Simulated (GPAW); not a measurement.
# Near-edge structure at the Br K edge of Br on a Cl site in AgCl

What would an atomic-resolution core-loss or X-ray measurement see at and around this defect? System: Br on a Cl site in AgCl.

Calculated with GPAW 26.7.0; X-ray absorption from dipole matrix elements to empty bands, plane-wave PAW PBE.

## Step 1: The structure

The cell holds 16 atoms: 8 Ag, 1 Br and 7 Cl. Its edges and angles: a = 7.055 Å, b = 7.055 Å, c = 7.484 Å, α = 105.4°, β = 105.4°, γ = 103.9°. It derives from AgCl. Br on a Cl site, neutral, in a 16-site supercell of AgCl.

## Step 2: Relaxation

The cell was built by hand, so its atoms are relaxed first: near-edge features follow bond lengths closely.

File relax.py:

```python
import numpy as np
from ase import Atoms
from ase.parallel import parprint, paropen
from gpaw import GPAW, PW, FermiDirac, Mixer, MixerDif, setup_paths
from ase.optimize import BFGS

atoms = Atoms('Ag8BrCl7',
    cell=[[1.8709097, -5.55659524, 3.92403735],
     [1.8709097, 5.55659524, 3.92403735],
     [-7.48363881, 0, 0]],
    scaled_positions=[[0.2283382, 0.0202913, 0.8142748],
     [0.734354, 0.5198012, 0.0638221],
     [0.2244153, 0.0197396, 0.3125558],
     [0.7325296, 0.5260074, 0.5615682],
     [0.2756901, 0.4735177, 0.9380148],
     [0.7715554, 0.9784446, 0.1875],
     [0.2715554, 0.4784446, 0.4375],
     [0.7715554, 0.9784446, 0.6875],
     [0.0165879, 0.7369677, 0.9342278],
     [0.5095513, 0.2404487, 0.1875],
     [0.0095513, 0.7404487, 0.4375],
     [0.5095513, 0.2404487, 0.6875],
     [0.4904487, 0.7595513, 0.8125],
     [0.9904487, 0.2595513, 0.0625],
     [0.4904487, 0.7595513, 0.3125],
     [0.9904487, 0.2595513, 0.5625]],
    pbc=True)
atoms.calc = GPAW(legacy_gpaw=True, mode=PW(400, force_complex_dtype=True), xc='PBE', setups={},
    kpts={'size': (3, 3, 3), 'gamma': True}, occupations=FermiDirac(0.08),
    charge=0, mixer=Mixer(0.1, 5, 50), maxiter=150,
    convergence={'density': 0.0001, 'eigenstates': 1e-6}, txt='relax.txt')
steps = []
opt = BFGS(atoms, logfile='-')
opt.attach(lambda: steps.append([atoms.get_potential_energy(), float(np.linalg.norm(atoms.get_forces(), axis=1).max())]))
done = opt.run(fmax=0.06, steps=35)
out = dict(done=bool(done), steps=steps, frac=atoms.get_scaled_positions().tolist())
import json
with paropen('out.json', 'w') as f:
    json.dump(out, f)
```

The run is started by

```sh
$ OMP_NUM_THREADS=1 mpirun -n 4 gpaw python relax.py
```

Numbers of over 12 decimals in the logs are rounded to 6 here.

Output:

```text
Input parameters:
  convergence: {density: 0.0001,
                eigenstates: 1e-06}
  kpts: {gamma: True,
         size: (3, 3, 3)}
  maxiter: 150
  mixer: {backend: pulay,
          beta: 0.1,
          method: separate,
          nmaxold: 5,
          weight: 50}
  mode: {ecut: 400.0,
         force_complex_dtype: True,
         name: pw}
  occupations: {fixmagmom: False,
                name: fermi-dirac,
[...]
Forces in eV/Ang:
[...]
14 Cl    0.01564   -0.01703   -0.00082
 15 Cl   -0.00872   -0.01945    0.00189
Step     Time          Energy          fmax
BFGS:    0 23:23:14      -42.330870        0.325105
BFGS:    1 23:23:38      -42.335858        0.292187
BFGS:    2 23:24:24      -42.364988        0.139168
BFGS:    3 23:24:59      -42.366224        0.076234
[...]
BFGS:    7 23:26:40      -42.371602        0.085729
BFGS:    8 23:27:03      -42.372586        0.058725
[key lines of the parts left out:]
Converged after 4 iterations.
Dipole moment: (-0.550148, -0.553715, -0.884126) |e|*Ang
Free energy:    -42.372586
Fermi level: 4.93932
```

It took 5.3 min on 4 MPI ranks of Arm Neoverse V2, shared host; peak memory 0.37 GiB.

In 8 steps the energy fell by 42 meV (energies extrapolated to zero smearing) and the largest force to 0.059 eV/Å. Atom 1 (Ag; the text counts from 1, the script from 0) is among those that moved most, by 0.07 Å.

## Step 3: Ground state of the crystal

The ground state comes first: it tells whether the system has a gap, which decides how the excited electron is treated.

File scf.py:

```python
import numpy as np
from ase import Atoms
from ase.parallel import parprint, paropen
from gpaw import GPAW, PW, FermiDirac, Mixer, MixerDif, setup_paths
from gpaw.test import gen
setup_paths.insert(0, '.')
gen('Br', name='nch1s', xcname='PBE', corehole=(1, 0, 0), write_xml=True)
from gpaw.mpi import world
world.barrier()

atoms = Atoms('Ag8BrCl7',
    cell=[[1.8709097, -5.55659524, 3.92403735],
     [1.8709097, 5.55659524, 3.92403735],
     [-7.48363881, 0, 0]],
    scaled_positions=[[0.2324702, 0.024736, 0.8081281],
     [0.7269686, 0.5162412, 0.0665359],
     [0.230744, 0.0279807, 0.3204754],
     [0.7232573, 0.5197363, 0.5543382],
     [0.278937, 0.4730472, 0.9380924],
     [0.771351, 0.9754059, 0.1862439],
     [0.270229, 0.4803794, 0.4379912],
     [0.7736313, 0.978505, 0.6883638],
     [0.0129065, 0.7381559, 0.936078],
     [0.5114945, 0.2415554, 0.1891145],
     [0.0130714, 0.7386446, 0.4376668],
     [0.5089404, 0.2390678, 0.6871062],
     [0.4896435, 0.759945, 0.8111178],
     [0.9906256, 0.2603435, 0.0641332],
     [0.4938069, 0.7611234, 0.314701],
     [0.9890851, 0.2561296, 0.5604406]],
    pbc=True)
atoms.calc = calc = GPAW(legacy_gpaw=True, mode=PW(400, force_complex_dtype=True), xc='PBE', setups={8: 'nch1s'},
    kpts={'size': (2, 2, 2), 'gamma': True}, occupations=FermiDirac(0.05),
    charge=0, mixer=Mixer(0.1, 5, 50), maxiter=150,
    convergence={'density': 0.0001, 'eigenstates': 1e-6}, txt='scf.txt')
energy = atoms.get_potential_energy() + calc.get_reference_energy()
ef = calc.get_fermi_level()
out = dict(energy=energy, fermi=ef, forces=atoms.get_forces().tolist())
parprint(f'all-electron energy {energy:.4f} eV, Fermi level {ef:.4f} eV')
ev = np.array([[calc.get_eigenvalues(k, s) for k in range(len(calc.get_ibz_k_points()))] for s in range(calc.get_number_of_spins())])
out['homo'], out['lumo'], out['counts'] = ev[ev < ef].max(), ev[ev > ef].min(), sorted(set((ev < ef).sum((0, 2)).tolist()))
out['filled'] = (ev[:, 0] < ef).sum(1).tolist()
import json
with paropen('out.json', 'w') as f:
    json.dump(out, f)
```

The run is started by

```sh
$ OMP_NUM_THREADS=1 mpirun -n 4 gpaw python scf.py
```

Output:

```text
Input parameters:
  convergence: {density: 0.0001,
                eigenstates: 1e-06}
  kpts: {gamma: True,
         size: (2, 2, 2)}
  maxiter: 150
  mixer: {backend: pulay,
          beta: 0.1,
          method: separate,
          nmaxold: 5,
          weight: 50}
  mode: {ecut: 400.0,
         force_complex_dtype: True,
         name: pw}
  occupations: {fixmagmom: False,
                name: fermi-dirac,
                width: 0.05}
  setups: {8: nch1s}
  xc: PBE

Initialize ...

[... PAW data sets ...]

Reference energy: -1315569.505207  # eV

Spin-paired calculation

[... convergence settings ...]
Symmetries present (total): 1
  [... symmetry matrices ...]

8 k-points: 2 x 2 x 2 Monkhorst-Pack grid + [1/4,1/4,1/4]
8 k-points in the irreducible part of the Brillouin zone
       k-points in crystal coordinates                weights
   0:     0.00000000    0.00000000    0.00000000          1/8
   1:     0.00000000    0.00000000    0.50000000          1/8
   2:     0.00000000    0.50000000    0.00000000          1/8
   3:     0.00000000    0.50000000    0.50000000          1/8
   4:     0.50000000    0.00000000    0.00000000          1/8
   5:     0.50000000    0.00000000    0.50000000          1/8
   6:     0.50000000    0.50000000    0.00000000          1/8
   7:     0.50000000    0.50000000    0.50000000          1/8

Wave functions: Plane wave expansion
  Cutoff energy: 400.000 eV
  Number of coefficients (min, max): 5892, 5938
  Pulay-stress correction: 0.000000 eV/Ang^3 (de/decut=0.000000)
  Using FFTW library
  Wavefunction extrapolation:
    Improved wavefunction reuse through dual PAW basis

Occupation numbers: Fermi-Dirac:
  width: 0.0500  # eV

Eigensolver
   Davidson(niter=2)

Densities:
  Coarse grid: 35*35*35 grid
  Fine grid: 70*70*70 grid
  Total Charge: 0.000000

Density mixing:
  Method: separate
  Backend: pulay
  Linear mixing parameter: 0.1
  old densities: 5
  Width of damping distribution: 1.1
  Damping of long wavelength oscillations: 50

[... Hamiltonian set-up ...]
Number of atoms: 16
Number of atomic orbitals: 128
Number of bands in calculation: 120
Number of valence electrons: 192
Bands to converge: occupied

... initialized

Initializing position-dependent things.

Density initialized from atomic densities
Creating initial wave functions:
  120 bands from LCAO basis set

                   Ag       Ag

               Cl       Cl
            Br       Cl
                  Ag       Ag
          Ag       Ag
                Cl       Cl
             Cl       Cl

         Ag       Ag

Atomic positions and initial magnetic moments

Positions:
   0 Ag    -5.566529   -1.154295    1.009287    ( 0.0000,  0.0000,  0.0000)
   1 Ag     1.828003   -1.170927    4.878402    ( 0.0000,  0.0000,  0.0000)
   2 Ag    -1.914272   -1.126674    1.015245    ( 0.0000,  0.0000,  0.0000)
   3 Ag    -1.822938   -1.130884    4.877553    ( 0.0000,  0.0000,  0.0000)
   4 Ag    -5.613450    1.078592    2.950814    ( 0.0000,  0.0000,  0.0000)
   5 Ag     1.874242    1.133850    6.854339    ( 0.0000,  0.0000,  0.0000)
   6 Ag    -1.873447    1.167721    2.945415    ( 0.0000,  0.0000,  0.0000)
[...]
13 Cl     1.860501   -4.057882    4.908849    ( 0.0000,  0.0000,  0.0000)
  14 Cl    -0.007247    1.485370    4.924393    ( 0.0000,  0.0000,  0.0000)
  15 Cl    -1.864451   -4.072737    4.886269    ( 0.0000,  0.0000,  0.0000)

Unit cell:
           periodic     x           y           z      points  spacing
  1. axis:    yes    1.870910   -5.556595    3.924037    35     0.1832
  2. axis:    yes    1.870910    5.556595    3.924037    35     0.1832
  3. axis:    yes   -7.483639    0.000000    0.000000    35     0.1930

  Lengths:   7.055078   7.055078   7.483639
  Angles:  105.378021 105.378021 103.924001

Effective grid spacing dv^(1/3) = 0.1967

iter:   1   -43.986638
iter:   2   -43.325472   -1.80  -1.56
iter:   3   -42.380693   -1.93  -1.63
iter:   4   -42.383085   -3.59  -1.88
iter:   5   -43.269270   -1.93  -1.88
iter:   6   -42.366739   -2.18  -2.02
iter:   7   -42.318621   -2.78  -2.56
iter:   8   -42.321160c  -3.82  -3.10
iter:   9   -42.319680c  -4.58  -3.17
iter:  10   -42.319640c  -6.08c -3.54
iter:  11   -42.319774c  -5.63  -3.64
iter:  12   -42.319701c  -5.71  -3.82
iter:  13   -42.319694c  -6.54c -4.11c

Converged after 13 iterations.

Dipole moment: (-0.550408, -0.554096, -0.883655) |e|*Ang

Energy contributions relative to reference atoms: (reference = -1315569.505207)

Kinetic:        +88.322608
Potential:      -84.112791
External:        +0.000000
XC:             -47.200880
Entropy (-ST):   -0.003778
Local:           +0.673258
SIC:             +0.000000
--------------------------
Free energy:    -42.321583
Extrapolated:   -42.319694

Showing only first 2 kpts
 Kpt  Band  Eigenvalues  Occupancy
  0    94      4.46930    1.99974
  0    95      4.58066    1.99760
  0    96      5.09271    0.05758
  0    97      7.68981    0.00000

  1    94      3.96731    2.00000
  1    95      4.00839    2.00000
  1    96      7.19321    0.00000
  1    97      7.33996    0.00000

Fermi level: 4.91678

Gap: 0.400 eV
Transition (v -> c):
  (s=0, k=2, n=95, [0.00, 0.50, 0.00]) -> (s=0, k=0, n=96, [0.00, 0.00, 0.00])
Direct/indirect transitions are different
Direct gap: 0.512 eV
Transition at: (s=0, k=0, n=95, [0.00, 0.00, 0.00])

Forces in eV/Ang:
  0 Ag    0.00212    0.00020   -0.00200
  1 Ag    0.00278    0.00046    0.03119
  2 Ag    0.00982    0.01062   -0.01470
  3 Ag   -0.00562    0.01266   -0.00060
  4 Ag   -0.00055    0.03290   -0.00981
  5 Ag    0.01624   -0.03345    0.00051
  6 Ag    0.00110    0.03197   -0.00271
[...]
13 Cl    0.00463    0.01830    0.03069
 14 Cl    0.00948   -0.00440    0.00110
 15 Cl   -0.00651   -0.00725    0.00111
Scalar-relativistic atomic PBE calculation for Br (Bromine, Z=35)
Core hole in 1s state (1s occupation: 2.0)
600 radial gridpoints.
|------------------------------------------------|
|------------------------------------------------|
[... the atom generator's iteration count ...]

Energy contributions:
-------------------------
Kinetic:    +2660.719673
XC:           -92.076357
Potential:  -5174.252914
-------------------------
Total:      -2605.609598

state      eigenvalue         ekin         rmax
-----------------------------------------------
1s^2.0 :  -489.075600   624.441945        0.028
2s^2.0 :   -63.658309   122.285581        0.159
2p^6.0 :   -56.176442   118.783820        0.127
3s^2.0 :    -8.744304    29.230806        0.484
3p^6.0 :    -6.376294    26.535940        0.481
3d^10.0:    -2.451924    21.461596        0.431
4s^2.0 :    -0.739423     4.268004        1.420
4p^5.0 :    -0.288869     2.746496        1.669
-----------------------------------------------
(units: Bohr and Hartree)

Generating PAW setup
Kinetic energy of the core from tauc = 2673.310105
Cutoffs:
rc(s)=2.100
rc(p)=2.100
rc(d)=2.100
rc(vbar)=1.890
rc(comp)=2.100
rc(nct)=2.100

Kinetic energy of the core states: 2638.451183
Charge: 0.0
Core electrons: 28.0
Valence electrons: 7.0
Pseudo-core charge: 0.341532
Shape function alpha=2.268
Pseudo-electron charge 7.967037
state    eigenvalue         norm
--------------------------------
4s(2) :    -0.739423     1.281786
*s    :     0.260577
4p(5) :    -0.288869     1.012387
*p    :     0.711131
*d    :     0.000000
--------------------------------

Diagonalizing with gridspacing h=0.050

state   all-electron     PAW
-------------------------------
4s:      -0.739423    -0.739830
4p:      -0.288869    -0.289260
*d:                    0.042394
*f:                    0.074501
-------------------------------
all-electron energy -1315611.8249 eV, Fermi level 4.9168 eV
```

Elapsed: 45 s, on 4 MPI ranks; peak memory 0.33 GiB; 3 min of CPU time.

The mesh shows a gap of 0.40 eV. The excited electron is kept all the same, which keeps the cell neutral.

## Step 4: Reference energy of the cell

The photon energy needs a difference of total energies, so the cell and mesh of the coming hole run are first run without a hole.

scf.py, as its differences from that of step 3:

```diff
@@ -32,3 +32,3 @@
 atoms.calc = calc = GPAW(legacy_gpaw=True, mode=PW(400, force_complex_dtype=True), xc='PBE', setups={8: 'nch1s'},
-    kpts={'size': (2, 2, 2), 'gamma': True}, occupations=FermiDirac(0.05),
+    kpts={'size': (2, 2, 2), 'gamma': True}, occupations=FermiDirac(0.02),
     charge=0, mixer=Mixer(0.1, 5, 50), maxiter=150,
```

Output:

```text
Input parameters:
  convergence: {density: 0.0001,
                eigenstates: 1e-06}
  kpts: {gamma: True,
         size: (2, 2, 2)}
  maxiter: 150
  mixer: {backend: pulay,
          beta: 0.1,
          method: separate,
          nmaxold: 5,
          weight: 50}
  mode: {ecut: 400.0,
         force_complex_dtype: True,
         name: pw}
  occupations: {fixmagmom: False,
                name: fermi-dirac,
[...]
4s(2) :    -0.739423     1.281786
*s    :     0.260577
4p(5) :    -0.288869     1.012387
*p    :     0.711131
*d    :     0.000000
--------------------------------

Diagonalizing with gridspacing h=0.050

state   all-electron     PAW
-------------------------------
4s:      -0.739423    -0.739830
4p:      -0.288869    -0.289260
*d:                    0.042394
*f:                    0.074501
-------------------------------
all-electron energy -1315611.8261 eV, Fermi level 4.9011 eV
[key lines of the parts left out:]
Converged after 14 iterations.
Dipole moment: (-0.550018, -0.554427, -0.883691) |e|*Ang
Free energy:    -42.320850
Fermi level: 4.90106
```

The job ended after 47 s (4 MPI ranks; peak memory 0.33 GiB; 3.1 min of CPU time).

Reference energy: -1315611.826 eV with the cores included.

(Part 1 of 3 ends here.)

[Banner, clock and machine lines of the logs are left out without a mark of their own.]

[Logs are printed without paths, hosts, clocks, repeated set-up lines and the standing remarks that a program may print on its own settings, such as how far it seeks lower states.]

[Hosts, paths, dates, database ids (printed as entryN), source tags and the programs' standing remarks are cut or masked in the printed files.]

[Lists of maxima count a maximum above −3 eV only where it reaches 4 % of the highest in the window and stands out from its surroundings by 2 % of it (1.5 % where it reaches 55 %); shoulders and weaker maxima are passed over, and of the rest the first, up to two pre-edge ones and the few strongest are named.]
